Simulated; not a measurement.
## Second-order optical response of AgI

How strongly does AgI double the frequency of light? The cell comes from an older database entry, whose edges can differ from later determinations, mostly by under a per cent.

Main program and level: unnamed code; DFT, PBE, plane-wave PAW, default files, scalar-relativistic, independent-particle optical response without local fields.

The database entry behind the starting cell differs from later determinations by our own check (about 0.3 % short), so it need not match the best structure at ambient conditions.

## 1. The starting structure

The structure is cubic, space group F-43m (No. 216). The conventional cell has a = 6.473 Å, b = 6.473 Å, c = 6.473 Å, α = 90.00°, β = 90.00°, γ = 90.00°. Nearest to I lie 4 Ag at 2.80 Å. Nearest to Ag lie 4 I at 2.80 Å. Farther neighbours and most contacts between anions are not listed.

Coordinates:

```cif
data_structure
_symmetry_space_group_name_H-M 'P 1'
_symmetry_Int_Tables_number 1
_cell_length_a 4.5771
_cell_length_b 4.5771
_cell_length_c 4.5771
_cell_angle_alpha 60.000
_cell_angle_beta 60.000
_cell_angle_gamma 60.000
_cell_volume 67.80
loop_
_atom_site_label
_atom_site_type_symbol
_atom_site_fract_x
_atom_site_fract_y
_atom_site_fract_z
_atom_site_occupancy
I1 I 0.75000 0.75000 0.75000 1
Ag2 Ag 0.00000 0.00000 0.00000 1
```

## 2. Ground state and bands

First the ground state: is it a metal or has it a gap?

This step: DFT, PBE, plane-wave PAW, default files, scalar-relativistic, ground state.

The input, input.yaml:

```yaml
crystal:
  lattice:
    - [0.0, 3.2365, 3.2365]
    - [3.2365, 0.0, 3.2365]
    - [3.2365, 3.2365, 0.0]
  atoms:
    - { symbol: I, position: [0.75, 0.75, 0.75] }
    - { symbol: Ag, position: [0.0, 0.0, 0.0] }
kpoints:
  mp_grid: { grid: [6, 6, 6] }
  band_path:
    path:
      - [[0.0, 0.0, 0.0], [0.5, 0.0, 0.5], [0.5, 0.25, 0.75], [0.375, 0.375, 0.75], [0.0, 0.0, 0.0], [0.5, 0.5, 0.5], [0.625, 0.25, 0.625], [0.5, 0.25, 0.75], [0.5, 0.5, 0.5], [0.375, 0.375, 0.75]]
      - [[0.625, 0.25, 0.625], [0.5, 0.0, 0.5]]
    npoints: 6
scf:
  occupations: { method: fermi_dirac, width: 0.05 }
  n_extra_bands: 6
hamiltonian:
  xc: pbe
  pseudopotentials: { kind: paw }
output:
  forces: true
  stress: true
  populations: true
  write_bands: true
  write_density: true
  write_potential: true
  elf: true
  volumetric_format: npy
```

Started as:

```console
$ dft run input.yaml --threads 4 --pin off --max-ram 8192MiB --backend cpu --events-out ev --progress --plain --runs-dir out
```

Numbers of over 12 decimals in the logs are rounded to 6 here.

What it wrote:

```text
[...]
Crystal: 2 atoms, lattice volume = 67.804 Å³
Basis set: ecut = 420 eV, 1363 PW (Γ), exchange–correlation on 64×64×64 points (8 copies of the dense FFT grid, shifted against one another)
Bands: 24, of which v1, the nominal top of the filled ones, is band 18 counted from 1 (17 counted from 0)
[...]
Space group: F-43m (ITA 216), of the structure as read, at distance tolerance 4.1e-5 Å
k-points: 16 of 216 (time reversal used)
[...]
preconditioner: auto → none  [insulator: Δε(μ)=1.337 eV  Ē_g=11.066 eV  σ=0.050 eV  W_gap=1.00  n_scr=14 (ndim 8)  ℏωp=19.1 eV  f_vac=0.216  D(μ)=0.00/eV (n_scr^D=0)  ε∞_Penn≈4.0]
[...]
SCF 1 converged in 6 iterations: F = -15103.973895 eV  dr2 = 8.86e-9
[...]
SCF converged after 6 iterations
Free energy (F): -15103.973895 eV
[...]
Fermi energy:    7.657890 eV
[...]
```

Wall time 1.3 s (4 threads of Intel Xeon Platinum 8559C (Emerald Rapids), shared host); peak memory 0.6 GiB; 4.2 s of CPU time.

This step gave:

```
free energy                  : -15103.9739 eV
Fermi energy                 : 7.658 eV
gap by band count            : 1.339 eV
electrons                    : 36
symmetry operations          : 24
pressure                     : 2.242 GPa
volume                       : 67.80 Å³
gap on the path              : 1.339 eV
least direct gap on the path : 1.339 eV
```

There is a gap, 1.34 eV on the path. The cell is left with a pressure of 2.2 GPa, as it stands unrelaxed at this level.

## 3. Spectrum

With the density converged, the vertical transitions are summed over the zone.

This step: DFT, PBE, plane-wave PAW, default files, scalar-relativistic, independent-particle optical response without local fields.

input.yaml, the sections that differ from step 2:

```yaml
kpoints:
  mp_grid: { grid: [6, 6, 6] }
scf:
  occupations: { method: fixed }
output:
  optics:
    e_range: [0, 20]
    de: 0.05
    sigma: 0.15
    nscf_kmesh: { grid: [8, 8, 8] }
    bands: { spectra_wanted_up_to: 20 }
# crystal, hamiltonian: as in step 2
```

What it wrote:

```text
[...]
Crystal: 2 atoms, lattice volume = 67.804 Å³
Basis set: ecut = 420 eV, 1363 PW (Γ)
Bands: 22, of which v1, the nominal top of the filled ones, is band 18 counted from 1 (17 counted from 0)
Symmetry: 24 space group operations
[...]
k-points: 16 of 216 (time reversal used)
[...]
SCF iter   1: F=—  HF=-15103.973778 eV  |F-HF|=—  |Δ(HF+E_count)|=         —  Δρ=9.19e-4  dr2=1.05e-3  ethr=1.77e-3  ⟨swp⟩=5.3  Hψ=1444  notcnv=0  defer=27
[...]
SCF iter   8: F=-15103.973897 eV  HF=-15103.973897 eV  |F-HF|=3.64e-12  |Δ(HF+E_count)|=  8.37e-10  Δρ=8.69e-8  dr2=5.04e-12  ethr=1.00e-12  ⟨swp⟩=7.0  Hψ=1455  notcnv=0
SCF 1 converged in 8 iterations: F = -15103.973897 eV  dr2 = 5.04e-12
[...]
NSCF: frozen V_eff on 29 k-points
output.optics: what the bands over the 50 summed would add to eps1, eps2 and the energy-loss function is held between a lower and an upper bound (8 Lanczos steps). eps1, eps2 and their loss function (loss_summed_bands) are given on every row as the summed bands alone make them. Along an axis, on a row where the two bounds hold the loss function to about 1 % of the greater of itself and 0.5 % of |1/eps|, its cell (loss_completed) is given, with the completed eps1 and eps2 that it is formed of (a cell that is left empty reads nan in the table and null in the record). The two bounds hold it so along every axis on all 401 rows up to 20.000 eV. [rest of the remark cut]
SCF converged after 8 iterations
Free energy (F): -15103.973897 eV
[...]
Internal energy: -15103.973897 eV  (E = F + TS)
E sigma→0 (E₀):  -15103.973897 eV
Fermi energy:    6.957864 eV
[...]
--- Band table (eV; the first three rows and the last of 16) ---
  k-point 0: bands = [... 14 lower, 3.8451, 6.9579, 6.9579, 6.9579, 8.2968, 12.7087, 12.7087, 12.7087]
  k-point 1: bands = [... 14 lower, 3.8400, 5.9151, 6.7676, 6.7676, 9.1877, 12.4596, 12.9903, 12.9903]
  k-point 2: bands = [... 14 lower, 3.8531, 4.6164, 6.4034, 6.4034, 9.7030, 13.2328, 13.2328, 13.2657]
  k-point 15: bands = [... 14 lower, 4.1035, 4.1039, 4.8780, 5.2685, 11.4444, 11.5125, 14.2752, 14.4346]
```

Run time: 8.6 s. Hardware: 4 threads; peak memory 0.96 GiB; 31 s of CPU time.

Numbers from this step:

| Property | Result |
| --- | --- |
| electronic dielectric constant ε∞, mean over x, y and z (by symmetry where fewer were run) | 5.760 |
| absorption onset, first axis (α over 10⁴ cm⁻¹, or the direct gap if that lies higher) | 1.383 eV |
| main peak of Im epsilon, first axis | 5.436 eV |
| photocurrent from vertical transitions in a film 500 nm thick on a perfect mirror (two passes), AM1.5G, no front reflection, all carriers collected | 32.55 mA/cm² |
| least direct gap on the mesh | 1.339 eV |
| bands summed | 50 |
| spectra valid up to | 29.57 eV |
| program's estimate of the k-sum error in Im epsilon | 0.09 % |
| electrons in the f-sum | 21.53 |

Im ε, any direction against photon energy; read off at these points:

photon energy (eV), Im ε, any direction and a bar:
```
     1.00       0.00 
     1.50       0.67 ##
     2.00       1.14 ####
     2.50       1.40 ####
     3.00       1.90 ######
     3.50       3.90 ############
     3.60       4.14 #############
     4.00       3.48 ###########
     4.50       3.04 ##########
     5.00       3.57 ###########
     5.50       9.42 ##############################
     6.00       5.61 ##################
     6.50       9.33 ##############################
     7.00       8.38 ###########################
     7.50       5.44 #################
     8.00       5.03 ################
     8.50       2.74 #########
     9.00       2.14 #######
     9.50       2.76 #########
    10.00       1.95 ######
    10.50       2.03 ######
    11.00       1.28 ####
    11.50       1.07 ###
    12.00       1.03 ###
    12.50       0.82 ###
    13.00       0.92 ###
    13.50       0.85 ###
    14.00       0.96 ###
    14.50       1.02 ###
    15.00       1.35 ####
    15.50       0.83 ###
    16.00       0.89 ###
    16.50       0.82 ###
    17.00       0.66 ##
    17.50       0.62 ##
    18.00       0.59 ##
    18.50       0.54 ##
    19.00       0.58 ##
    19.50       0.56 ##
    20.00       0.53 ##
```

The most distinct maxima of the Im ε, any direction lie at 5.45 and 6.55 eV, the highest at 5.45 eV. 

## 4. Second-order susceptibility

The static χ(2) follows from first-order wave functions by the 2n+1 theorem, local fields included.

This step: DFT, PBE, plane-wave PAW, default files, scalar-relativistic, static second-order response by perturbation theory.

input.yaml, the sections that differ from step 3:

```yaml
dielectric:
  raman: true
# crystal, kpoints, scf, hamiltonian: as in step 3
# output: removed
```

What it wrote:

```text
[...]
Crystal: 2 atoms, lattice volume = 67.804 Å³
Basis set: ecut = 420 eV, 1363 PW (Γ), exchange–correlation on 64×64×64 points (8 copies of the dense FFT grid, shifted against one another)
Bands: 22, of which v1, the nominal top of the filled ones, is band 18 counted from 1 (17 counted from 0)
[...]
k-points: 46 of 216 (irreducible under 4 space group operations, time reversal used)
[...]
SCF 1 converged in 8 iterations: F = -15103.973895 eV  dr2 = 4.84e-12
[...]
DFPT response loops at Γ: preconditioner auto → none (the input reference at scf.mixing.eps_inf says where Resta's filter doesn't serve); β = 0.50; Broyden in place of MSR1
[...]
Bands: 19, of which v1, the nominal top of the filled ones, is band 18 counted from 1 (17 counted from 0)
k-points: 60
[...]
SCF 1 converged in 6 iterations: F = -15103.971243 eV  dr2 = 1.74e-11
[...]
SCF converged after 8 iterations
Free energy (F): -15103.973895 eV
[...]
Fermi energy:    6.957863 eV
[...]
ε∞ (high-frequency dielectric tensor):
[...]
solved inside a basis spanned on kpoints, on 8×8×8 k-points transformed towards the longest dipole: ε∞ is read to err by 1.5e-2, Z* by 2.0e-2 e (field_mesh: kpoints solves on kpoints); Z* is corrected for what the basis lacks
[...]
```

Run time: 57 s. Hardware: 4 threads; peak memory 1.3 GiB.

Numbers from this step:

* largest chi(2) component at low energy: 14.19 pm/V

Static second-order susceptibility; symmetry ties some of these components together. Chi2, by row:

| component | χ(2) (pm/V) | d (pm/V) |
| --- | --- | --- |
| xyz | -14.19 | -7.1 |

## 5. Summary of results

```json
{
  "gap on the path": "1.34 eV",
  "least direct gap on the path": "1.34 eV",
  "electronic dielectric constant ε∞, mean over x, y and z (by symmetry where fewer were run) (independent particles)": "5.76",
  "absorption onset, first axis (α over 10⁴ cm⁻¹, or the direct gap if that lies higher)": "1.38 eV",
  "main peak of Im epsilon, first axis": "5.44 eV",
  "photocurrent from vertical transitions in a film 500 nm thick on a perfect mirror (two passes), AM1.5G, no front reflection, all carriers collected": "32.6 mA/cm²",
  "largest chi(2) component at low energy (second-order susceptibility)": "14.2 pm/V"
}
```

What this shows: The largest component at low energy is 14.2 pm/V. In the base spectrum excitons and phonon-assisted transitions are missing, and so are local fields; PBE gaps are as a rule too small, which pulls the onset down and ε∞ up. In the base run ε includes the program's bounded estimate of what the bands above those summed add. Spin-orbit coupling is left out although heavy atoms are present.

[Logs are printed without paths, hosts, clocks, repeated set-up lines and the standing remarks that a program may print on its own settings, such as how far it seeks lower states.]

[Hosts, paths, dates, database ids (printed as entryN), source tags and the programs' standing remarks are cut or masked in the printed files.]
